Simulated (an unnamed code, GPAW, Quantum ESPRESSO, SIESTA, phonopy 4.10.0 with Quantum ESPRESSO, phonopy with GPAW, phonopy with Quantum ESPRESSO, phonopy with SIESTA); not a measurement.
# BeS (F-43m): phonons from several programs

How far do programs and bases agree on the phonons of BeS (F-43m)?

Calculated with Quantum ESPRESSO 7.5; DFT PBE, plane waves, GBRV ultrasoft pseudopotentials (first level).

The database entry behind the starting cell differs from later determinations by our own check (0.1 to 0.3 % short, probably kX units), so it need not match the best structure at ambient conditions.

## (1) The starting structure

Symmetry: F-43m, No. 216, cubic system. The conventional cell has a = 4.850 Å, b = 4.850 Å, c = 4.850 Å, α = 90.00°, β = 90.00°, γ = 90.00°. Nearest to Be lie 4 S at 2.10 Å. Nearest to S lie 4 Be at 2.10 Å. Farther neighbours and most contacts between anions are not listed.

## (2) A probe with smearing

A cheap run with smearing and empty bands tells whether the crystal has a gap, which sets the smearing width and the k meshes later on.

This step: DFT PBE, scalar-relativistic, plane waves, PAW; PAW set soft_1 (unnamed code).

input.yaml reads:

```yaml
crystal:
  lattice:
    - [-2.425, 0.0, 2.425]
    - [0.0, 2.425, 2.425]
    - [-2.425, 2.425, 0.0]
  atoms:
    - { symbol: Be, position: [0.0, 0.0, 0.0] }
    - { symbol: S, position: [0.25, 0.25, 0.25] }
kpoints:
  mp_grid: { grid: [6, 6, 6] }
hamiltonian:
  xc: pbe
  pseudopotentials: { kind: paw, paw: { folder: soft_1 } }
scf:
  occupations: { method: gaussian, width: 0.1 }
output:
  forces: true
  stress: true
  eigenvalues: true
```

The run is started by

```console
$ dft run input.yaml --threads 4 --pin off --max-ram 9216MiB --backend cpu --events-out ev --progress --plain --runs-dir out
```

Numbers of over 12 decimals in the logs are rounded to 6 here.

The program printed:

```text
Engine: dft, aarch64-unknown-linux-gnu
Pseudopotentials: kind: paw
Pseudopotential: Be, paw, valence charge 2, recommended cutoff 420 eV (normal), soft_1/Be.paw
Pseudopotential: S, paw, valence charge 6, recommended cutoff 420 eV (normal), soft_1/S.paw
Functional definition: PBE
  parameter kappa = 0.804
  parameter beta = 0.066725
  exchange = pbe_x(kappa = kappa, mu = beta*pi^2/3)
  correlation = pbe_c(beta = beta)
Crystal: 2 atoms, lattice volume = 28.521 Å³
Basis set: ecut = 420 eV, 537 PW (Γ), exchange–correlation on 48×48×48 points (8 copies of the dense FFT grid, shifted against one another)
Bands: 8, of which v1, the nominal top of the filled ones, is band 4 counted from 1 (3 counted from 0)
Symmetry: 24 space group operations
Space group: F-43m (ITA 216), of the structure as read, at distance tolerance 3.1e-5 Å
k-points: 16 of 216 (time reversal used)
[...]
E_aug_tail   = -0.000001  (compensation charges beyond the density's cutoff)
  E_ewald      = -300.820390
  E_smearing   = -0.000000  (= −TS)
  E_closure    = -0.000000  (closes the sum)
  Σ components = -996.960859   (vs F -996.960859, Δ=0.00e0)
--- Forces (eV/Å), atoms counted from 1 ---
  atom   1  Be    -0.00000000    -0.00000000     0.00000000
  atom   2  S     -0.00000000    -0.00000000    -0.00000000
  max |Σ_I F_I| component: 8.33e-17 eV/Å
--- Stress (GPa, compression-positive) ---
        1.564371      -0.000000       0.000000
       -0.000000       1.564371       0.000000
        0.000000       0.000000       1.564371
  P = ⅓ Tr σ = 1.5644 GPa (15.644 kbar)
--- Band table (eV; the first three rows and the last of 16) ---
  k-point 0: bands = ["-8.3497", "5.3405", "5.3405", "5.3405", "10.9934", "10.9934", "10.9934", "11.2284"]
  k-point 1: bands = ["-8.0392", "3.4523", "5.0145", "5.0145", "10.9211", "11.5567", "11.5567", "13.2018"]
  k-point 2: bands = ["-7.2642", "0.7821", "4.5114", "4.5114", "10.8479", "11.9789", "11.9789", "15.7374"]
  k-point 15: bands = ["-6.1561", "0.7428", "1.9240", "2.1507", "10.4836", "11.9847", "15.3488", "15.7728"]
[key lines of the parts left out:]
SCF converged after 7 iterations
Free energy (F): -996.960859 eV
Fermi energy:    6.895615 eV
```

The job ended after 0.26 s (4 threads of Arm Neoverse V2, shared host; peak memory 0.24 GiB).

Worked out from the results:

```
pressure          : 1.564 GPa
gap on the k-mesh : 3.110 eV
volume per atom   : 14.26 Å³
```

A gap of 3.1 eV opens on this mesh, so the crystal is taken as an insulator; the start stands at 1.6 GPa.

## (3) The level's own cell, Quantum ESPRESSO PBE

A level has its own equilibrium cell, which is sought here; levels that aren't relaxed below take the first one's cell. Plane waves with GBRV ultrasoft potentials: the basis doesn't move with the atoms and converges with the cutoff.

This step: DFT PBE, plane waves, GBRV ultrasoft pseudopotentials (Quantum ESPRESSO 7.5).

relax.py reads:

```python
import os
import numpy as np
from ase.io import read, write
from ase.calculators.espresso import Espresso, EspressoProfile
from ase.constraints import FixSymmetry
from ase.optimize import BFGS
from ase.filters import FrechetCellFilter

def calculator(label):
    return Espresso(profile=EspressoProfile(command='mpirun -n 4 pw.x -nk 4', pseudo_dir=os.path.abspath('pseudo')), directory=label,
                    pseudopotentials={'Be': 'Be.upf', 'S': 'S.upf'}, kpts=(8, 8, 8),
                    input_data=dict(ecutwfc=61.0, ecutrho=366.0, occupations='smearing', smearing='gaussian', degauss=0.002, conv_thr=1e-10,
                                    mixing_beta=0.7, electron_maxstep=200, tprnfor=True, tstress=True))

atoms = read('POSCAR')
atoms.set_constraint(FixSymmetry(atoms, symprec=1e-3))
atoms.calc = calculator('relax')
opt = BFGS(FrechetCellFilter(atoms), trajectory='relax.traj')
if not opt.run(fmax=0.002, steps=80):
    raise RuntimeError('relaxation not converged')
print('cell', atoms.cell.cellpar().round(4), 'volume per atom', round(atoms.get_volume() / len(atoms), 4))
```

POSCAR reads:

```
Be S 
 1.0000000000000000
    -2.4249999999999998    0.0000000000000000    2.4249999999999998
     0.0000000000000000    2.4249999999999998    2.4249999999999998
    -2.4249999999999998    2.4249999999999998    0.0000000000000000
 Be  S  
   1   1
Direct
 -0.0000000000000000  0.0000000000000000 -0.0000000000000000
  0.2500000000000000  0.2500000000000000  0.2500000000000000
```

The run is started by

```console
$ python relax.py
```

The program printed:

```text
[clock times left out]
Step          Energy          fmax
BFGS:    0     -714.324807        0.145546
BFGS:    1     -714.325631        0.118550
BFGS:    2     -714.327282        0.001891
cell [ 3.4487  3.4487  3.4487 60.     60.     60.    ] volume per atom 14.5023
```

Hardware: 4 MPI ranks.

Relaxation path:

```
step  energy less that of the first step (eV)  volume (Å³)
   1                                   0.0000        28.52
   2                                  -0.0008        28.61
   3                                  -0.0025        29.00
```

| conventional cell, symmetrised | before | after | change |
| --- | --- | --- | --- |
| a (Å) | 4.850 | 4.877 | +0.6 % |
| b (Å) | 4.850 | 4.877 | +0.6 % |
| c (Å) | 4.850 | 4.877 | +0.6 % |
| volume (Å³/atom) | 14.26 | 14.50 | +1.7 % |

Final coordinates:

```xyz
2
Lattice="-2.4386 0.0000 2.4386 0.0000 2.4386 2.4386 -2.4386 2.4386 0.0000" Properties=species:S:1:pos:R:3 pbc="T T T"
Be    0.0000    0.0000    0.0000
S    -1.2193    1.2193    1.2193
```

Worked out from the results:

```yaml
volume_per_atom: 14.50 Å³
```

The cutoff is raised for this step, since the stress converges more slowly than the forces and a low one would shrink the cell.

## (4) Forces on displaced supercells, Quantum ESPRESSO PBE (own cell)

Moving one atom of a 2×2×2 supercell by 0.01 Å and reading all forces gives a row of force constants; symmetry keeps the number of cells small.

forces.py reads:

```python
import os
import numpy as np
from ase.io import read, write
from ase.calculators.espresso import Espresso, EspressoProfile
from glob import glob

def calculator(label):
    return Espresso(profile=EspressoProfile(command='mpirun -n 4 pw.x -nk 4', pseudo_dir=os.path.abspath('pseudo')), directory=label,
                    pseudopotentials={'Be': 'Be.upf', 'S': 'S.upf'}, kpts=(4, 4, 4),
                    input_data=dict(ecutwfc=45.0, ecutrho=270.0, occupations='smearing', smearing='gaussian', degauss=0.002, conv_thr=1e-10,
                                    mixing_beta=0.7, electron_maxstep=200, tprnfor=True, tstress=False))

forces = []
for name in sorted(glob('POSCAR-*')):
    atoms = read(name, format='vasp')
    atoms.calc = calculator(name.replace('POSCAR', 'disp'))
    forces.append(atoms.get_forces())
    print(name, 'energy', round(atoms.get_potential_energy(), 6), 'eV  largest force', round(float(abs(forces[-1]).max()), 5), 'eV/A', flush=True)
np.save('forces.npy', np.array(forces))
```

POSCAR reads:

```
Be S 
 1.0000000000000000
    -2.4386302000000000    0.0000000000000000    2.4386301999999991
     0.0000000000000000    2.4386301999999995    2.4386302000000000
    -2.4386302000000000    2.4386301999999986    0.0000000000000000
 Be  S  
   1   1
Direct
 -0.0000000000000000  0.0000000000000000  0.0000000000000000
  0.2500000000000001  0.2500000000000000  0.2500000000000000
```

displace.py reads:

```python
import phonopy
from phonopy.interface.calculator import read_crystal_structure, write_supercells_with_displacements

cell, info = read_crystal_structure('POSCAR', interface_mode='vasp')
ph = phonopy.Phonopy(cell, supercell_matrix=[2, 2, 2], primitive_matrix='P')
ph.generate_displacements(distance=0.01)
write_supercells_with_displacements('vasp', ph.supercell, ph.supercells_with_displacements)
ph.save('phonopy_disp.yaml')
print(len(ph.supercells_with_displacements), 'displaced supercells of', len(ph.supercell), 'atoms')
```

The run is started by

```console
$ python displace.py
$ python forces.py
```

The program printed:

```text
POSCAR-001 energy -5714.61439 eV  largest force 0.06449 eV/A
POSCAR-002 energy -5714.61427 eV  largest force 0.08146 eV/A
```

The largest force components lie between 0.064 and 0.081 eV/Å. The forces are taken at 45 Ry, well under the cutoff of the relaxation, so they carry a larger basis error.

## (5) From forces to phonons, Quantum ESPRESSO PBE (own cell)

Forces over shifts give the constants, symmetry fills in the rest, and the drift of the forces is removed so that the acoustic modes vanish at Γ. Only wavevectors that fit the supercell are exact.

phonons.py reads:

```python
import numpy as np
import phonopy

ph = phonopy.load('phonopy_disp.yaml', produce_fc=False, is_nac=False)
f = np.load('forces.npy')
ph.forces = f - f.mean(axis=1, keepdims=True)
ph.produce_force_constants()
ph.symmetrize_force_constants()
ph.run_mesh([2, 2, 2], is_gamma_center=True)
for q, w, x in zip(ph.mesh.qpoints, ph.mesh.weights, ph.mesh.frequencies):
    print('q', np.round(q, 4), 'weight', w, 'THz', np.round(x, 3))
ph.run_mesh([15, 15, 15], is_gamma_center=True)
ph.run_thermal_properties(temperatures=[100, 300], cutoff_frequency=0.05)
for t, F, S, C in zip(*ph.thermal_properties.thermal_properties):
    print(f'T {t:.0f} K  F {F:.3f} kJ/mol  S {S:.3f} J/K/mol  Cv {C:.3f} J/K/mol')
```

The run is started by

```console
$ python phonons.py
```

The program printed:

```text
q [0. 0. 0.] weight 1 THz [-0.     0.     0.    16.738 16.738 16.738]
q [-0.5  0.   0. ] weight 4 THz [ 4.929  4.929 11.018 16.1   16.1   18.086]
q [-0.5 -0.5  0. ] weight 3 THz [ 6.992  6.992 11.035 14.978 14.978 19.466]
T 100 K  F 14.109 kJ/mol  S 5.329 J/K/mol  Cv 11.336 J/K/mol
T 300 K  F 10.455 kJ/mol  S 31.240 J/K/mol  Cv 36.446 J/K/mol
```

Numbers from this step:

```
share of modes beyond 3i cm⁻¹ on the dense interpolated mesh       : 0
mean frequency                                                     : 397.4 cm⁻¹
Debye temperature (second moment)                                  : 802 K
logarithmic mean frequency                                         : 353.6 cm⁻¹
lowest frequency on the path                                       : 0 cm⁻¹
highest optical zone-centre mode (no LO-TO term)                   : 558.3 cm⁻¹
lowest optical zone-centre mode                                    : 558.3 cm⁻¹
lowest mode on the q mesh (acoustic ones at the zone centre apart) : 164.4 cm⁻¹
zero-point energy per atom                                         : 73.91 meV
heat capacity at 300 K                                             : 18.23 J/(mol atoms K)
vibrational entropy at 300 K                                       : 15.63 J/(mol atoms K)
```

No LO-TO term; unit eigenvectors of the mass-weighted matrix. The modes at Γ (shares of kinetic energy by element, %):

```
mode  frequency (cm⁻¹)  symmetry  Be %  S %
   1               0.0        T2    22   78
   2               0.0        T2    22   78
   3               0.0        T2    22   78
   4             558.3        T2    78   22
   5             558.3        T2    78   22
   6             558.3        T2    78   22
```

Displacements in mode 5 (558.3 cm⁻¹), the largest set to 1:
```
Be1  0.00  1.00 -0.22
S2   0.00 -0.28  0.06
```

Frequencies (cm⁻¹) at each irreducible wavevector; negative means imaginary. Frequencies by wavevector:

```
q (fractions)  star  mode 1  mode 2  mode 3  mode 4  mode 5  mode 6
        0 0 0     1       0       0       0   558.3   558.3   558.3
     -0.5 0 0     4   164.4   164.4   367.5     537     537   603.3
  -0.5 -0.5 0     3   233.2   233.2   368.1   499.6   499.6   649.3
```

Phonopy, no LO-TO term. Phonon branches along the path, in cm⁻¹:

| point | branch 1 | branch 2 | branch 3 | branch 4 | branch 5 | branch 6 |
| --- | --- | --- | --- | --- | --- | --- |
| Γ | 0 | 0 | 0 | 558 | 558 | 558 |
| halfway | 158 | 158 | 265 | 534 | 534 | 606 |
| X | 233 | 233 | 368 | 500 | 500 | 649 |
| halfway | 229 | 254 | 361 | 503 | 508 | 639 |
| U | 215 | 290 | 345 | 511 | 530 | 613 |
| jump to K | 215 | 290 | 345 | 511 | 530 | 613 |
| halfway | 128 | 191 | 276 | 545 | 548 | 584 |
| Γ | 0 | 0 | 0 | 558 | 558 | 558 |
| halfway | 114 | 114 | 257 | 548 | 548 | 582 |
| L | 164 | 164 | 368 | 537 | 537 | 603 |
| halfway | 195 | 249 | 352 | 523 | 554 | 588 |
| W | 263 | 268 | 338 | 506 | 564 | 585 |
| halfway | 249 | 249 | 355 | 503 | 520 | 629 |
| X | 233 | 233 | 368 | 500 | 500 | 649 |

The phonon branches as a text plot (rows in cm⁻¹):

```
    636 |        ********                                     ***
    609 |      **        ***                   ******       **
    582 |   ***             ********      *****      *******
    555 |******           *********************     *********
    528 |      ***      ********               *********     **
    501 |         ********                              *********
    473 |
    446 |
    419 |
    392 |
    365 |          ******                       *******       ***
    338 |         *      *****                 *       *******
    311 |        *        **  **              *
    284 |       *        *  **  *            *         ***
    257 |      *       **     *  *          *         *   *****
    230 |     *    *******     *           *         * ***     **
    203 |        **       ***   * *                 * *
    176 |    *  *            **           *      *****
    149 |   *  *               * * *     *    ***
    122 |    **                 *** *       **
     95 |  **                     **    *  *
     68 |  *                       ****  **
     41 | *                         *** *
     14 |*                           ***
         Γ           X  U|K            Γ         L        W     X
```

The phonon density of states has structure finer than the step of the table below, so its rows give means over 20 cm⁻¹, whole bins alone (the curve runs from -10 to 678 cm⁻¹). Peaks (cm⁻¹: height): Be 544.1: 0.0430, 591.7: 0.0296; S 215.1: 0.0133, 340.6: 0.0245, 544.1: 0.00919.

Phonopy on the run's constants, 21x21x21 mesh, Gaussian sigma 4.9 cm-1. The phonon density of states by wavenumber; means over each step; values in 1/cm⁻¹/cell:

| wavenumber (cm⁻¹) | Be | S |
| --- | --- | --- |
| 0 | 2.2e-6 | 1.3e-5 |
| 20 | 2.5e-5 | 8.6e-5 |
| 40 | 9.0e-5 | 3.2e-4 |
| 60 | 2.0e-4 | 7.1e-4 |
| 80 | 3.5e-4 | 0.00127 |
| 100 | 6.0e-4 | 0.00221 |
| 120 | 9.1e-4 | 0.00340 |
| 140 | 0.00140 | 0.00537 |
| 160 | 0.00230 | 0.00908 |
| 180 | 0.00294 | 0.0120 |
| 200 | 0.00295 | 0.0125 |
| 220 | 0.00286 | 0.0128 |
| 240 | 0.00214 | 0.0108 |
| 260 | 0.00150 | 0.00909 |
| 280 | 0.00123 | 0.00865 |
| 300 | 4.7e-4 | 0.00454 |
| 320 | 4.1e-4 | 0.00669 |
| 340 | 4.9e-4 | 0.0201 |
| 360 | 1.2e-4 | 0.00921 |
| 380 | 1.8e-6 | 3.0e-4 |
| 400 | 0 | 0 |
| 420 | 0 | 0 |
| 440 | 0 | 0 |
| 460 | 0 | 0 |
| 480 | 3.2e-5 | 7.7e-6 |
| 500 | 0.00729 | 0.00187 |
| 520 | 0.0229 | 0.00547 |
| 540 | 0.0365 | 0.00791 |
| 560 | 0.0164 | 0.00267 |
| 580 | 0.0139 | 0.00141 |
| 600 | 0.0216 | 0.00129 |
| 620 | 0.00737 | 3.0e-4 |
| 640 | 0.00297 | 5.0e-5 |
| 660 | 1.6e-4 | 5.7e-7 |

Harmonic thermodynamic functions per atom, summed by phonopy over a mesh off the zone centre; melting is ignored. Thermodynamic functions:

```
T (K)  F_vib (meV/atom)  S (J/mol-atom/K)  C_V (J/mol-atom/K)
    0             73.91                 0                   0
   50             73.85             0.447               1.356
  100             73.11             2.674               5.672
  200             67.06             9.161               13.52
  300             54.15             15.63               18.23
  400             34.96             21.25                20.7
  500             10.39             26.03               22.07
  600            -18.77             30.13               22.88
  700            -51.89              33.7                23.4
  800            -88.49             36.85               23.74
  900            -128.2             39.66               23.99
 1000            -170.6              42.2               24.16
```

The lowest mode on the 2×2×2 mesh, acoustic ones at Γ apart, lies at 164 cm⁻¹.

## (6) Relaxing the cell, SIESTA PBE SZP

A level has its own equilibrium cell, which is sought here; levels that aren't relaxed below take the first one's cell. Strictly confined atomic orbitals (SZP) keep the basis small; forces then carry an error of the basis and a ripple from the real-space grid.

This step: DFT PBE, numerical atomic orbitals (SZP), PseudoDojo norm-conserving pseudopotentials converted to PSML (SIESTA 5.4.2).

relax.py reads:

```python
import os
import numpy as np
from ase.io import read, write
from ase.units import Rydberg
from ase.calculators.siesta import Siesta
from ase.calculators.siesta.parameters import Species
from ase.constraints import FixSymmetry
from ase.optimize import BFGS
from ase.filters import FrechetCellFilter

def calculator(label):
    return Siesta(label='siesta', directory=label, command='mpirun -n 4 siesta < PREFIX.fdf > PREFIX.out', xc='PBE', basis_set='SZP',
                  energy_shift=0.002 * Rydberg, mesh_cutoff=800 * Rydberg, spin='non-polarized', pseudo_path=os.path.abspath('pseudo'), symlink_pseudos=True,
                  species=[Species(symbol=e, basis_set='SZP', pseudopotential=e + '.psml') for e in ['Be', 'S']],
                  fdf_arguments={'kgrid.MonkhorstPack': ['8 0 0 0.0', '0 8 0 0.0', '0 0 8 0.0'], 'SCF.DM.Tolerance': 1e-6, 'MaxSCFIterations': 200, 'SCF.MustConverge': True,
                                 'ElectronicTemperature': '0.01 eV', 'SCF.Mixer.Weight': 0.2, 'SCF.Mixer.History': 8, 'Diag.ParallelOverK': True, 'PAO.Polarization.NonPerturbative': True,
                                 'Grid.CellSampling': ['0.5 0.5 0.0', '0.5 0.0 0.5', '0.0 0.5 0.5']})

atoms = read('POSCAR')
atoms.set_constraint(FixSymmetry(atoms, symprec=1e-3))
atoms.calc = calculator('relax')
opt = BFGS(FrechetCellFilter(atoms), trajectory='relax.traj')
if not opt.run(fmax=0.002, steps=80):
    raise RuntimeError('relaxation not converged')
print('cell', atoms.cell.cellpar().round(4), 'volume per atom', round(atoms.get_volume() / len(atoms), 4))
```

POSCAR is that of step 4.

The run is started by

```console
$ python relax.py
```

The program printed:

```text
[clock times left out]
Step          Energy          fmax
BFGS:    0     -681.128709        0.110073
BFGS:    1     -681.129145        0.075646
BFGS:    2     -681.129312        0.002214
BFGS:    3     -681.129313        0.000093
cell [ 3.4576  3.4576  3.4576 60.     60.     60.    ] volume per atom 14.6144
```

Relaxation path:

```csv
step,energy less that of the first step (eV),largest force (eV/Å),volume (Å³)
1,0.0000,0.0003,29.00
2,-0.0004,0.0003,29.07
3,-0.0006,0.0008,29.22
4,-0.0006,0.0008,29.23
```

```csv
"conventional cell, symmetrised",before,after,change
a (Å),4.877,4.890,+0.3 %
b (Å),4.877,4.890,+0.3 %
c (Å),4.877,4.890,+0.3 %
volume (Å³/atom),14.50,14.61,+0.8 %
```

Final coordinates:

```
CELL_PARAMETERS angstrom
-2.44490 0.00000 2.44490
0.00000 2.44490 2.44490
-2.44490 2.44490 0.00000
ATOMIC_POSITIONS crystal
Be 0.00000 0.00000 0.00000
S 0.25000 0.25000 0.25000
```

Numbers from this step:

| Quantity | Value |
| --- | --- |
| volume per atom | 14.61 Å³ |

Its volume is 0.8 % above that of the first level.

(Continued in part 2 of 3.)

[Host names and launcher messages were left out of these logs when they were recorded.]

[Logs are printed without paths, hosts, clocks, repeated set-up lines and the standing remarks that a program may print on its own settings, such as how far it seeks lower states.]

[Hosts, paths, dates, database ids (printed as entryN), source tags and the programs' standing remarks are cut or masked in the printed files.]
